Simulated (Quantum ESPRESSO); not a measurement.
# Monolayer T-HfS2: surface electronic structure, part 5 of 6

Wanted: the bands by layer, the work function or ionisation potential, and valence spectra of monolayer T-HfS2.

Quantum ESPRESSO 7.5; DFT, PBEsol, plane waves, ultrasoft GBRV pseudopotentials, scalar-relativistic (the session's first sound run).

So far, gap on the k-mesh (eV): step 2 (relaxing the atoms) 1.30; step 3 (self-consistent run) 1.31; step 6 (with spin–orbit coupling: self-consistent run) 1.23.

### 8. With spin–orbit coupling

Level of this step: DFT, PBEsol, plane waves, norm-conserving PseudoDojo pseudopotentials, with spin-orbit coupling (Quantum ESPRESSO).

The bands are solved at chosen points on the fixed potential.

Contents of bands.in:

```
&control
  calculation = 'bands'
  prefix = 'pes'
  outdir = './tmp'
  pseudo_dir = './pp'
  verbosity = 'high'
/
&system
  ibrav = 0
  nat = 3
  ntyp = 2
  ecutwfc = 58.0
  ecutrho = 232.0
  occupations = 'smearing'
  nbnd = 40
  smearing = 'fd'
  degauss = 0.00147
  noncolin = .true.
  lspinorb = .true.
/
&electrons
  conv_thr = 1.8e-08
  mixing_beta = 0.3
  electron_maxstep = 120
  mixing_mode = 'local-TF'
  diago_full_acc = .true.
/
ATOMIC_SPECIES
S 32.0600 S.upf
Hf 178.4900 Hf.upf
CELL_PARAMETERS angstrom
 3.639663910 0.000000000 0.000000000
 -1.819831950 3.152039930 0.000000000
 0.000000000 0.000000000 17.858804400
ATOMIC_POSITIONS crystal
S 0.333333330 0.666666670 0.579537570
Hf 0.000000000 0.000000000 0.500000000
S 0.666666670 0.333333330 0.420462430
K_POINTS crystal
61
 0.33333333 0.33333333 0.00000000 1
 0.31666667 0.31666667 0.00000000 1
 0.30000000 0.30000000 0.00000000 1
 0.28333333 0.28333333 0.00000000 1
 0.26666667 0.26666667 0.00000000 1
 0.25000000 0.25000000 0.00000000 1
 ! [... 53 more points ...]
 0.34166667 0.31666667 0.00000000 1
 0.33333333 0.33333333 0.00000000 1
```

The run is started by

```sh
$ OMP_NUM_THREADS=1 mpirun -n 4 pw.x -nk 4 -in bands.in > bands.out
```

Log:

```text
[banner, memory and clock lines left out]
Program PWSCF v.7.5 starts

          URL

     Atomic positions and unit cell read from directory:
     ./tmp/pes.save/

     Message from routine setup:
     using ibrav=0 with symmetry is DISCOURAGED, use correct ibrav instead

     G-vector sticks info

     bravais-lattice index     =            0
     lattice parameter (alat)  =       6.8780  a.u.
     unit-cell volume          =    1382.6173 (a.u.)^3
     number of atoms/cell      =            3
     number of atomic types    =            2
     number of electrons       =        24.00
     number of Kohn-Sham states=           40
     kinetic-energy cutoff     =      58.0000  Ry
     charge density cutoff     =     232.0000  Ry
     Exchange-correlation= PBESOL
                           (   1   4  10   8   0   0   0)
     Non magnetic calculation with spin-orbit

     celldm(1)=   6.877968  celldm(2)=   0.000000  celldm(3)=   0.000000
     celldm(4)=   0.000000  celldm(5)=   0.000000  celldm(6)=   0.000000

     crystal axes: (cart. coord. in units of alat)
               a(1) = (   1.000000   0.000000   0.000000 )
               a(2) = (  -0.500000   0.866025   0.000000 )
               a(3) = (   0.000000   0.000000   4.906718 )

     reciprocal axes: (cart. coord. in units 2 pi/alat)
               b(1) = (  1.000000  0.577351 -0.000000 )
               b(2) = (  0.000000  1.154701  0.000000 )
               b(3) = (  0.000000 -0.000000  0.203802 )

     PseudoPot. # 1 for S  read from file:
     ./pp/S.upf
     Pseudo is Norm-conserving + core correction, Zval =  6.0
     Generated using ONCVPSP code by D. R. Hamann
     Using radial grid of 1146 points, 10 beta functions with:
                l(1) =   0
                l(2) =   0
                l(3) =   1
                l(4) =   1
                l(5) =   1
                l(6) =   1
                l(7) =   2
                l(8) =   2
                l(9) =   2
               l(10) =   2

     PseudoPot. # 2 for Hf read from file:
     ./pp/Hf.upf
     Pseudo is Norm-conserving + core correction, Zval = 12.0
     Generated using ONCVPSP code by D. R. Hamann
     Using radial grid of 1696 points, 14 beta functions with:
                l(1) =   0
                l(2) =   0
                l(3) =   1
                l(4) =   1
                l(5) =   1
                l(6) =   1
                l(7) =   2
                l(8) =   2
                l(9) =   2
               l(10) =   2
               l(11) =   3
               l(12) =   3
               l(13) =   3
               l(14) =   3

     atomic species   valence    mass     pseudopotential
     S                 6.00    32.06000     S ( 1.00)
     Hf               12.00   178.49000     Hf( 1.00)

     12 Sym. Ops., with inversion, found

                                    s                        frac. trans.

      isym =  1     identity

 cryst.   s( 1) = (     1          0          0      )
                  (     0          1          0      )
                  (     0          0          1      )

 cart.    s( 1) = (  1.0000000 -0.0000000  0.0000000 )
                  (  0.0000000  1.0000000  0.0000000 )
                  (  0.0000000  0.0000000  1.0000000 )

      isym =  2     180 deg rotation - cart. axis [1,0,0]

 cryst.   s( 2) = (     1          0          0      )
                  (    -1         -1          0      )
                  (     0          0         -1      )

 cart.    s( 2) = (  1.0000000 -0.0000000  0.0000000 )
                  (  0.0000000 -1.0000000  0.0000000 )
                  (  0.0000000  0.0000000 -1.0000000 )

      isym =  3     120 deg rotation - cryst. axis [0,0,1]

 cryst.   s( 3) = (     0          1          0      )
                  (    -1         -1          0      )
                  (     0          0          1      )

 cart.    s( 3) = ( -0.5000000 -0.8660258  0.0000000 )
                  (  0.8660250 -0.5000000  0.0000000 )
                  (  0.0000000  0.0000000  1.0000000 )

      isym =  4     120 deg rotation - cryst. axis [0,0,-1]

 cryst.   s( 4) = (    -1         -1          0      )
                  (     1          0          0      )
                  (     0          0          1      )

 cart.    s( 4) = ( -0.5000000  0.8660258  0.0000000 )
                  ( -0.8660250 -0.5000000  0.0000000 )
                  (  0.0000000  0.0000000  1.0000000 )

      isym =  5     180 deg rotation - cryst. axis [0,1,0]

 cryst.   s( 5) = (    -1         -1          0      )
[...]
cart.    s( 5) = ( -0.5000000 -0.8660258  0.0000000 )
[...]
isym =  6     180 deg rotation - cryst. axis [1,1,0]

 cryst.   s( 6) = (     0          1          0      )
[...]
cart.    s( 6) = ( -0.5000000  0.8660258  0.0000000 )
[...]
isym =  7     inversion

 cryst.   s( 7) = (    -1          0          0      )
[...]
cart.    s( 7) = ( -1.0000000  0.0000000  0.0000000 )
[...]
isym =  8     inv. 180 deg rotation - cart. axis [1,0,0]

 cryst.   s( 8) = (    -1          0          0      )
[...]
cart.    s( 8) = ( -1.0000000  0.0000000  0.0000000 )
[...]
isym =  9     inv. 120 deg rotation - cryst. axis [0,0,1]

 cryst.   s( 9) = (     0         -1          0      )
[...]
cart.    s( 9) = (  0.5000000  0.8660258  0.0000000 )
[...]
isym = 10     inv. 120 deg rotation - cryst. axis [0,0,-1]

 cryst.   s(10) = (     1          1          0      )
[...]
cart.    s(10) = (  0.5000000 -0.8660258  0.0000000 )
[...]
isym = 11     inv. 180 deg rotation - cryst. axis [0,1,0]

 cryst.   s(11) = (     1          1          0      )
                  (     0         -1          0      )
                  (     0          0          1      )

 cart.    s(11) = (  0.5000000  0.8660258  0.0000000 )
                  (  0.8660250 -0.5000000  0.0000000 )
                  (  0.0000000  0.0000000  1.0000000 )

      isym = 12     inv. 180 deg rotation - cryst. axis [1,1,0]

 cryst.   s(12) = (     0         -1          0      )
                  (    -1          0          0      )
                  (     0          0          1      )

 cart.    s(12) = (  0.5000000 -0.8660258  0.0000000 )
                  ( -0.8660250 -0.5000000  0.0000000 )
                  (  0.0000000  0.0000000  1.0000000 )

   Cartesian axes

     site n.     atom                  positions (alat units)
         1        S      tau(   1) = (  -0.0000000   0.5773500   2.8436274  )
[...]
2        Hf     tau(   2) = (  0.0000000  0.0000000  0.5000000  )
         3        S      tau(   3) = (  0.6666667  0.3333333  0.4204624  )

     number of k points=    61  Fermi-Dirac smearing, width (Ry)=  0.0015
                       cart. coord. in units 2pi/alat
        k(    1) = (   0.3333333   0.5773505   0.0000000), wk =   0.0163934
        k(    2) = (   0.3166667   0.5484830   0.0000000), wk =   0.0163934
        k(    3) = (   0.3000000   0.5196155   0.0000000), wk =   0.0163934
        k(    4) = (   0.2833333   0.4907480   0.0000000), wk =   0.0163934
        k(    5) = (   0.2666667   0.4618804   0.0000000), wk =   0.0163934
        k(    6) = (   0.2500000   0.4330129   0.0000000), wk =   0.0163934
        k(    7) = (   0.2333333   0.4041454   0.0000000), wk =   0.0163934
        k(    8) = (   0.2166667   0.3752779   0.0000000), wk =   0.0163934
        k(    9) = (   0.2000000   0.3464103   0.0000000), wk =   0.0163934
        k(   10) = (   0.1833333   0.3175428   0.0000000), wk =   0.0163934
        k(   11) = (   0.1666667   0.2886753   0.0000000), wk =   0.0163934
        k(   12) = (   0.1500000   0.2598077   0.0000000), wk =   0.0163934
        k(   13) = (   0.1333333   0.2309402   0.0000000), wk =   0.0163934
        k(   14) = (   0.1166667   0.2020727   0.0000000), wk =   0.0163934
        k(   15) = (   0.1000000   0.1732052   0.0000000), wk =   0.0163934
        k(   16) = (   0.0833333   0.1443376   0.0000000), wk =   0.0163934
[...]
cryst. coord.
[...]
k(   54) = (   0.3916667   0.2166667   0.0000000), wk =   0.0163934
        k(   55) = (   0.3833333   0.2333333   0.0000000), wk =   0.0163934
        k(   56) = (   0.3750000   0.2500000   0.0000000), wk =   0.0163934
        k(   57) = (   0.3666667   0.2666667   0.0000000), wk =   0.0163934
        k(   58) = (   0.3583333   0.2833333   0.0000000), wk =   0.0163934
        k(   59) = (   0.3500000   0.3000000   0.0000000), wk =   0.0163934
        k(   60) = (   0.3416667   0.3166667   0.0000000), wk =   0.0163934
        k(   61) = (   0.3333333   0.3333333   0.0000000), wk =   0.0163934

     Dense  grid:    82591 G-vectors     FFT dimensions: (  36,  36, 180)

     Dynamical RAM for                 wfc:      12.59 MB

     Dynamical RAM for     wfc (w. buffer):      12.59 MB

     Dynamical RAM for           str. fact:       2.52 MB

     Dynamical RAM for           local pot:       0.00 MB

     Dynamical RAM for          nlocal pot:      20.46 MB

     Dynamical RAM for                qrad:      17.13 MB

     Dynamical RAM for          rho,v,vnew:      36.48 MB

     Dynamical RAM for           G-vectors:       5.36 MB

     Dynamical RAM for          h,s,v(r/c):       0.29 MB

     Dynamical RAM for          <psi|beta>:       0.16 MB

     Dynamical RAM for                 psi:      25.18 MB

     Dynamical RAM for                hpsi:      25.18 MB

     Dynamical RAM for      wfcinit/wfcrot:      18.92 MB

     The potential is recalculated from file :
     ./tmp/pes.save/charge-density

     Starting wfcs are   36 randomized atomic wfcs +    4 random wfcs

     Band Structure Calculation
     Davidson diagonalization with overlap

     Computing kpt #:     1  of    16 on this pool

     Computing kpt #:     2  of    16 on this pool

     Computing kpt #:     3  of    16 on this pool

     Computing kpt #:     4  of    16 on this pool

     Computing kpt #:     5  of    16 on this pool

     Computing kpt #:     6  of    16 on this pool

     Computing kpt #:     7  of    16 on this pool

     Computing kpt #:     8  of    16 on this pool

     Computing kpt #:     9  of    16 on this pool

     Computing kpt #:    10  of    16 on this pool

     Computing kpt #:    11  of    16 on this pool

     Computing kpt #:    12  of    16 on this pool

     Computing kpt #:    13  of    16 on this pool

     Computing kpt #:    14  of    16 on this pool

     Computing kpt #:    15  of    16 on this pool

     Computing kpt #:    16  of    16 on this pool

     ethr =  7.50E-11,  avg # of iterations = 66.9

     End of band structure calculation

          k = 0.3333 0.5774 0.0000 ( 10254 PWs)   bands (ev):

   -63.6740 -63.6740 -38.0329 -38.0329 -30.3617 -30.3617 -30.2987 -30.2987
   -13.4082 -13.4082 -13.3108 -13.3108  -5.7867  -5.7867  -5.5815  -5.5815
    -5.3906  -5.3906  -3.8539  -3.8539  -3.8203  -3.8203  -3.7207  -3.7207
     0.6975   0.6975   1.5578   1.5578   1.7924   1.7924   3.9513   3.9513
     4.0252   4.0252   6.0563   6.0563   7.0517   7.0517   7.0870   7.0870

          k = 0.3167 0.5485 0.0000 ( 10294 PWs)   bands (ev):

   -63.6740 -63.6740 -38.0327 -38.0327 -30.3619 -30.3619 -30.2977 -30.2977
   -13.4149 -13.4149 -13.3111 -13.3111  -5.8608  -5.8608  -5.5385  -5.5385
    -5.3335  -5.3335  -3.9084  -3.9084  -3.8316  -3.8316  -3.6571  -3.6571
     0.6884   0.6884   1.5255   1.5255   1.8276   1.8276   3.8021   3.8021
     4.1989   4.1989   6.0477   6.0477   6.8335   6.8335   7.0883   7.0883

          k = 0.3000 0.5196 0.0000 ( 10318 PWs)   bands (ev):

   -63.6741 -63.6741 -38.0323 -38.0323 -30.3621 -30.3621 -30.2951 -30.2951
   -13.4291 -13.4291 -13.3194 -13.3194  -5.9588  -5.9588  -5.5087  -5.5087
    -5.1902  -5.1902  -3.9897  -3.9897  -3.8647  -3.8647  -3.5465  -3.5465
     0.6724   0.6724   1.4473   1.4473   1.8993   1.8993   3.6491   3.6491
     4.4228   4.4228   6.0283   6.0283   6.5818   6.5818   6.9068   6.9068

          k = 0.2833 0.4907 0.0000 ( 10312 PWs)   bands (ev):

   -63.6742 -63.6742 -38.0314 -38.0314 -30.3616 -30.3616 -30.2913 -30.2913
[...]
k = 0.2667 0.4619 0.0000 ( 10322 PWs)   bands (ev):

[...]
k = 0.2500 0.4330 0.0000 ( 10306 PWs)   bands (ev):

[...]
k = 0.2333 0.4041 0.0000 ( 10320 PWs)   bands (ev):

[...]
k = 0.2167 0.3753 0.0000 ( 10296 PWs)   bands (ev):

[...]
k = 0.2000 0.3464 0.0000 ( 10298 PWs)   bands (ev):

[...]
k = 0.1833 0.3175 0.0000 ( 10302 PWs)   bands (ev):

[...]
k = 0.1667 0.2887 0.0000 ( 10321 PWs)   bands (ev):

[...]
k = 0.1500 0.2598 0.0000 ( 10311 PWs)   bands (ev):

[...]
k = 0.1333 0.2309 0.0000 ( 10309 PWs)   bands (ev):

[...]
k = 0.1167 0.2021 0.0000 ( 10343 PWs)   bands (ev):

[...]
k = 0.1000 0.1732 0.0000 ( 10341 PWs)   bands (ev):

[...]
k = 0.0833 0.1443 0.0000 ( 10341 PWs)   bands (ev):

[...]
k = 0.3917 0.4763 0.0000 ( 10316 PWs)   bands (ev):

[...]
k = 0.3833 0.4907 0.0000 ( 10312 PWs)   bands (ev):

[...]
k = 0.3750 0.5052 0.0000 ( 10330 PWs)   bands (ev):

[...]
k = 0.3667 0.5196 0.0000 ( 10326 PWs)   bands (ev):

[...]
k = 0.3583 0.5340 0.0000 ( 10312 PWs)   bands (ev):

[...]
k = 0.3500 0.5485 0.0000 ( 10292 PWs)   bands (ev):

[...]
k = 0.3417 0.5629 0.0000 ( 10264 PWs)   bands (ev):

[...]
-5.3762  -5.3762  -3.8708  -3.8708  -3.8237  -3.8237  -3.7011  -3.7011
     0.6936   0.6936   1.5518   1.5518   1.8008   1.8008   3.8905   3.8905
     4.0919   4.0919   6.0534   6.0534   6.9351   6.9351   7.1604   7.1604

          k = 0.3333 0.5774 0.0000 ( 10254 PWs)   bands (ev):

   -63.6740 -63.6740 -38.0329 -38.0329 -30.3617 -30.3617 -30.2987 -30.2987
   -13.4082 -13.4082 -13.3108 -13.3108  -5.7867  -5.7867  -5.5815  -5.5815
    -5.3906  -5.3906  -3.8539  -3.8539  -3.8203  -3.8203  -3.7207  -3.7207
     0.6975   0.6975   1.5578   1.5578   1.7924   1.7924   3.9513   3.9513
     4.0252   4.0252   6.0563   6.0563   7.0517   7.0517   7.0870   7.0870

     XML data file, pseudopotentials, collected wavefunctions

                                        0.00s GPU  (    1115 calls)
```

Elapsed: 3.9 min, on 4 MPI ranks of Arm Neoverse V2, shared host; 16 min of CPU time.

Numbers from this step:

| Quantity | Value |
| --- | --- |
| gap on the path | 1.229 eV |
| least direct gap on the path | 1.927 eV |
| valence top on path | -3.00e-4 eV |

The electronic bands at the labelled points (eV, zero at the valence-band maximum; v1 is the highest filled band, c1 the lowest empty one):

| point | v4 | v3 | v2 | v1 | c1 | c2 | c3 | c4 |
| --- | --- | --- | --- | --- | --- | --- | --- | --- |
| K | -1.89 | -1.89 | -1.79 | -1.79 | 2.63 | 2.63 | 3.49 | 3.49 |
| halfway | -1.63 | -1.63 | -0.57 | -0.57 | 2.32 | 2.32 | 2.63 | 2.63 |
| Γ | -0.14 | -0.14 | 0.00 | 0.00 | 1.93 | 1.93 | 1.96 | 1.96 |
| halfway | -1.00 | -1.00 | -0.53 | -0.53 | 1.60 | 1.60 | 3.24 | 3.24 |
| M | -1.38 | -1.38 | -1.09 | -1.09 | 1.23 | 1.23 | 3.90 | 3.90 |
| halfway | -1.93 | -1.93 | -1.39 | -1.39 | 2.04 | 2.04 | 3.67 | 3.67 |
| K | -1.89 | -1.89 | -1.79 | -1.79 | 2.63 | 2.63 | 3.49 | 3.49 |

On this path the gap is indirect, 1.23 eV, with the valence top at Γ and the conduction bottom at M. The least direct gap is 1.93 eV.

[end of part 5 of 6]

[Logs are printed without paths, hosts, clocks, repeated set-up lines and the standing remarks that a program may print on its own settings, such as how far it seeks lower states.]

[Hosts, paths, dates, database ids (printed as entryN), source tags and the programs' standing remarks are cut or masked in the printed files.]

[Maps of the electrostatic potential energy from the unnamed code leave out the sawtooth potential of an applied field or a dipole correction, so their vacuum need not be flat; work functions include it.]
